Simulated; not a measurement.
# AlN (P6_3mc): Al_N, q = +1, part 2 of 2

Wanted: the geometry of Al_N at charge +1 in AlN (P6_3mc), and the states that it brings. We take a cell of 72 host atoms with 1 N taken out and 1 Al put in.

Plane-wave PAW DFT, r2SCAN; relaxation and single points of a defect supercell at fixed charge in a uniform background.

So far: Starting point; Relaxation, r2SCAN.

## (2) Relaxation, r2SCAN (continued)

Level of this step: plane-wave PAW DFT, r2SCAN; relaxation of all atoms of a defect supercell at fixed charge in a uniform background; PAW set soft_1.

Step by step:

```
step  energy less that of the first step (eV)  largest force component (eV/Å)
   1                                   0.0000                         11.4990
   2                                  -6.9770                          4.4037
   3                                  -9.6980                          1.2745
   4                                 -10.1386                          0.5337
   5                                 -10.3391                          0.1985
   6                                 -10.3587                          0.1336
   7                                 -10.3617                          0.0620
   8                                 -10.3620                          0.0384
   9                                 -10.3625                          0.0063
```

The atoms that moved most (Å, from the sites as typed, ahead of the random displacement, the mean shift of all atoms taken out):

```
atom      dx      dy      dz  length
Al33   0.002   0.002  -0.861   0.861
Al35  -0.001  -0.003  -0.397   0.397
Al26  -0.001  -0.249   0.177   0.305
Al58   0.213   0.124   0.175   0.303
Al34  -0.212   0.122   0.176   0.301
Al62   0.104   0.062  -0.111   0.164
Al38  -0.104   0.060  -0.111   0.163
Al30  -0.001  -0.119  -0.110   0.162
```

The largest force component ends at 0.0063 eV/Å, within the tolerance of 0.02 eV/Å. The energy fell by 10.36 eV, counted from the randomly displaced start.

Neighbours of Al35 at the end:

```
atom  distance (Å)
Al34         2.347
Al26         2.348
Al58         2.350
Al33         2.363
 N28         2.896
 N36         2.896
 N60         2.903
  N3         3.166
 N27         3.167
 N59         3.169
 N11         3.171
 N67         3.171
 N43         3.173
```

## (3) Levels and charges at this geometry

The relaxed structure is kept and the sampling changed to a 2×2×2 shifted mesh. This run also reports how far each state near the gap is spread, and the spin density at the nuclei.

The sampling is now a 2×2×2 shifted mesh.

File qp1_M1.point/input.yaml:

```yaml
crystal:
  checkpoint: "../qp1_M1.relax.run"
  host: checkpoint
total_charge: 1
basis:
  ecutwfc: 500
  xc_grid: 2
hamiltonian:
  xc: r2scan
  pseudopotentials: { kind: paw, paw: { folder: soft_1 } }
kpoints:
  mp_grid: { grid: [2, 2, 2], shift: [0.5, 0.5, 0.5] }
magnetization:
  spin_polarized: true
  initial_magnetization: 1
  spin_locking: { lock_magnetization: hard }
scf:
  occupations: { method: fermi_dirac, width: 0.01 }
  max_iter: 80
output:
  forces: true
  eigenvalues: true
  charged_corrections:
    epsilon: [4.49, 4.49, 4.72]
    static_epsilon: [8.15, 8.15, 9.65]
    defect_position: [0.555556, 0.444444, 0.440398]
  eigenstates: { localisation: true }
  populations: true
  efg: {}
checkpoint:
  read: "../qp1_M1.relax.run"
  write: "../qp1_M1.point.run"
  compress: false
  write_wavefunctions: false
  write_every: 100000
```

Started as:

```console
$ dft run input.yaml --threads 4 --pin off --max-ram 7536MiB --backend cpu --events-out ev --progress --plain --runs-dir out
```

Numbers of over 12 decimals in the logs are rounded to 6 here.

The log of the run:

```text
[...]
crystal.checkpoint: the structure is that of <dir>, a `relax` run, at its step 9: its result, under r2scan at a charge of 1 e; 72 atoms read, 0 with a starting moment; crystal.structure_sha256 for this input is
[...]
Crystal: 72 atoms, lattice volume = 748.907 Å³
Basis set: ecut = 500 eV, 18913 PW (Γ), exchange–correlation on 144×144×150 points (8 copies of the dense FFT grid, shifted against one another)
Bands: 215, of which v1, the nominal top of the filled ones, is band 143 counted from 1 (142 counted from 0)
Symmetry: 1 space group operations
[...]
k-points: 4 of 8 (time reversal used)
[...]
Stability of the state it starts from, as read at its close in the collinear treatment: not read, because the mixer in use, unlike msr1, does not test its closes by its own steps (another_mixer); its run was given moments
Starting moments: Σ|m| = 1 μB on 72 of 72 sites; this step starts from the density that it was given
[...]
SCF iter   9: F=-33578.767678 eV  HF=-33578.767678 eV  |F-HF|=2.18e-11  |Δ(HF+E_count)|=   4.46e-8  Δρ=9.52e-7 (↑9.52e-7 ↓9.30e-7)  dr2=2.05e-8  dr2_τ=2.02e-10  dr2_m=3.91e-10  M=1.000 μB ∫|m|=2.589 μB  ethr=3.51e-11  ⟨swp⟩=8.4  Hψ=6628  notcnv=0
SCF 1 converged in 9 iterations: F = -33578.767678 eV  dr2 = 2.05e-8
[...]
this state was not tested for a lower state beside it, because the mixer in use, unlike msr1, does not test its closes by its own steps (another_mixer; see scf.mixing.algorithm and scf.lower_state_search)
SCF converged after 9 iterations
Magnetization: 1.0000 μB (143.0000 up, 142.0000 down)
Absolute magnetization: 2.6095 μB (∫|ρ↑−ρ↓|, with the PAW one-centre terms)
[...]
Per-site moments (μB) at R_I (Å): [(-0.000160075, 0.777226), (-0.000461699, 0.778188), (0.055826, 0.765129), [... 69 left out ...]
Free energy (F): -33578.767678 eV
[...]
Internal energy: -33578.767678 eV  (E = F + TS)
E sigma→0 (E₀):  -33578.767678 eV
Fermi energy:    10.040223 (↑ 10.045864, ↓ 10.035258) eV
[...]
--- Forces (eV/Å), atoms counted from 1 ---
  atom   1  Al     0.03031291    -0.01132696    -0.06234863
  atom   2  Al    -0.05567583     0.05110761    -0.01024618
  atom   3  N     -0.00724268    -0.05783305     0.01962306
  [... 22 atoms left out ...]
  atom  26  Al     0.00509428     0.03363095    -0.01562448
  atom  27  N      0.04376171    -0.03003835     0.02526451
  [... 5 atoms left out ...]
  atom  33  Al     0.03212047    -0.02618207    -0.00014568
  atom  34  Al    -0.02180783     0.01562559    -0.03718536
  atom  35  Al     0.01797367    -0.00242711     0.03200536
  [... 1 atom left out ...]
  atom  37  Al     0.03379933    -0.01908455    -0.01482844
  [... 20 atoms left out ...]
  atom  58  Al    -0.03083816    -0.02250985    -0.01761503
  atom  59  N      0.05030057    -0.02136516     0.03248663
  [... 7 atoms left out ...]
  atom  67  N      0.04810792     0.03418601     0.02275831
  [... 5 atoms left out ...]
  max |Σ_I F_I| component: 2.88e-2 eV/Å
--- PAW observables at the nuclei: V_zz in 10²¹ V/m², potentials from the cell's mean, atoms counted from 1 ---
  [... 4 lines on atoms farther from the defect left out ...]
  atom   3  N  V_zz =    -0.867165   η = 0.9447   by run symmetry: allowed
            electrostatic potential = -516.777088 V   contact ρ = 1411.232289 e/Å³   contact ρ_s (e/Å³): all electrons +0.477780, valence +0.542458
  [... 44 lines on atoms farther from the defect left out ...]
  atom  26  Al V_zz =    +2.329405   η = 0.0361   by run symmetry: allowed
[...]
atom  27  N  V_zz =    -0.837724   η = 0.9750   by run symmetry: allowed
[...]
atom  33  Al V_zz =    +2.592168   η = 0.0376   by run symmetry: allowed
[...]
atom  34  Al V_zz =    +2.255735   η = 0.0127   by run symmetry: allowed
[...]
atom  35  Al V_zz =    -1.586534   η = 0.0105   by run symmetry: allowed
[...]
atom  37  Al V_zz =    +2.958071   η = 0.0304   by run symmetry: allowed
[...]
atom  58  Al V_zz =    +2.336250   η = 0.0473   by run symmetry: allowed
[...]
atom  59  N  V_zz =    -0.833336   η = 0.9698   by run symmetry: allowed
[...]
atom  67  N  V_zz =    -0.864288   η = 0.9385   by run symmetry: allowed
[...]
F Makov-Payne    = n/a  (the rows are of the electrons' constant alone; dft place-levels tells what screens the charge)
[...]
--- Band table (eV; the first three rows and the last of 8) ---
[...]
[... further k-points left out ...]
--- Löwdin populations: 72 sites ---
  site symbol       q [e]    m [muB]
     0     Al      1.8424    -0.0008
     1     Al      1.8389    -0.0032
     2      N      6.0517     0.0670
  [... 22 atoms left out ...]
    25     Al      2.0625     0.1729
    26      N      6.0500     0.0674
  [... 5 atoms left out ...]
    32     Al      2.0113    -0.1243
    33     Al      2.0655     0.1720
    34     Al      3.0493     0.4205
  [... 1 atom left out ...]
    36     Al      1.8409    -0.0150
  [... 20 atoms left out ...]
    57     Al      2.0621     0.1738
    58      N      6.0500     0.0673
  [... 7 atoms left out ...]
    66      N      6.0518     0.0667
  [... 5 atoms left out ...]
  spilling = 0.008640 (of n_electrons = 285.000000)
```

The job ended after 3 min (4 threads of Arm Neoverse V1, shared host; peak memory 4.5 GiB).

In the SCF lines HF is the Harris–Foulkes energy and dr2 the Hartree energy of the density residual, in eV; the loop may stop once dr2 is under the threshold and the program's other checks hold. Hψ counts applications of the Hamiltonian.

Under r2SCAN at a 2×2×2 shifted mesh the largest force component on this structure is 0.07 eV/Å.

From eigenstates.tsv, first k-point; energies on the run's zero. The participation number counts the atoms that a state is spread over, of 72; bands count from 0.

```
spin  band  energy (eV)  occupation  participation  largest share on  share
down   136        6.488        1.00           42.9               N12   0.05
down   137        6.548        1.00           35.9               N44   0.06
down   138        6.644        1.00           36.5               N12   0.05
down   139        6.726        1.00           38.2               N51   0.05
down   140        7.023        1.00           12.4              Al35   0.24
down   141        9.478        1.00            7.2              Al35   0.32
down   142       10.591        0.00            6.8              Al35   0.32
down   143       10.783        0.00            6.7              Al35   0.32
down   144       12.695        0.00           43.3              Al26   0.05
down   145       12.874        0.00           62.2              Al35   0.03
down   146       13.005        0.00           53.5              Al58   0.05
  up   137        6.516        1.00           40.6               N20   0.05
  up   138        6.628        1.00           39.3              Al35   0.06
  up   139        6.651        1.00           38.0               N36   0.05
  up   140        6.735        1.00           40.6               N51   0.05
  up   141        9.083        1.00            6.5              Al35   0.33
  up   142        9.307        1.00            6.5              Al35   0.32
  up   143       10.616        0.00            7.6              Al35   0.32
  up   144       12.680        0.00           43.1              Al34   0.05
  up   145       12.843        0.00           60.5              Al34   0.04
  up   146       13.005        0.00           51.6              Al26   0.05
  up   147       13.063        0.00           58.0              Al34   0.04
```

Under r2SCAN at the first k-point of a 2×2×2 shifted mesh, the highest filled state is spin down, spread over 7 of 72 atoms, and the lowest empty one, 1.11 eV above it, is spin down, spread over 7 of 72 atoms.

Löwdin populations of the atoms near the centre, and their excess over far atoms of the same element, which can also hold differences between inequivalent host sites (the log counts sites from 0):

```
atom  distance from the centre (Å)  electrons  excess
Al35                          0.40      3.049   1.195
Al58                          2.18      2.062   0.208
Al34                          2.18      2.066   0.211
Al26                          2.18      2.062   0.208
Al33                          2.76      2.011   0.157
Al37                          3.08      1.841  -0.013
 N59                          3.14      6.050  -0.015
 N67                          3.14      6.052  -0.013
```

The largest moments in the atoms' spheres: Al35 0.13, N27 0.06, N11 0.06, N3 0.06, N59 0.06, N43 0.06 μB.

From the caveats of place-levels on the r2SCAN run of this state at a 2×2×2 shifted mesh, each cut to its opening words:

- charge +1 (1 μB): its displacements don't fall off away from the defect: farther atoms stand 0.039 Å off the host's places
- charge +1 (1 μB): flagged: stability check not made

## (4) What came out

* charge: +1
* total moment: 1.00 μB, locked in the input
* energy gained in the first finished relaxation of this state as set up: 10.36 eV, from the randomly displaced start
* largest displacement from the ideal sites: 0.86 Å
* neighbours of Al35: Al 2.35, Al 2.35, Al 2.35, Al 2.36, N 2.90, N 2.90, N 2.90 Å
* correction by place-levels, image charge and alignment (r2SCAN): 0.33 eV
* move of Al35 off its site: 0.40 Å
* highest filled state at the first k-point: spin down, spread over 7 of 72 atoms
* lowest empty state at the first k-point: 1.11 eV above it, spin down, spread over 7 of 72 atoms

What this shows: At charge +1 the cell relaxes by 10.36 eV from its start (a figure that depends in part on that start) in its first finished relaxation; after the last one (r2SCAN) atoms stand up to 0.86 Å from the ideal sites; at the first k-point the highest filled state is spread over 7 of 72 atoms and the lowest empty one lies 1.11 eV above it. place-levels (r2SCAN) holds charge +1 at 1 μB, and puts (+2/+1) at 2.31 eV and (+1/0) at 2.82 eV above the valence top, with a gap of 4.88 eV. The energy fell by 10.363 eV from the randomly displaced start; against the sites as typed, Al33 ends farthest off, by 0.86 Å, once the mean shift is taken out. Against a neutral run at the same places, place-levels reads the difference in charge as narrow (1.49 Å where it is widest against the cell, wide from 1.72 Å); the carrier so read can be that of either run. What this leaves open: r2SCAN makes the gap too small and tends to spread out bound carriers.

[Logs are printed without paths, hosts, clocks, repeated set-up lines and the standing remarks that a program may print on its own settings, such as how far it seeks lower states.]

[Hosts, paths, dates, database ids (printed as entryN), source tags and the programs' standing remarks are cut or masked in the printed files.]

[A defect's name tells the site on which it was built; relaxed atoms can leave that site.]

[For some hosts the program warned that the k-mesh of the response run may be too coarse for force constants and the static dielectric constant; such warnings are not shown here.]
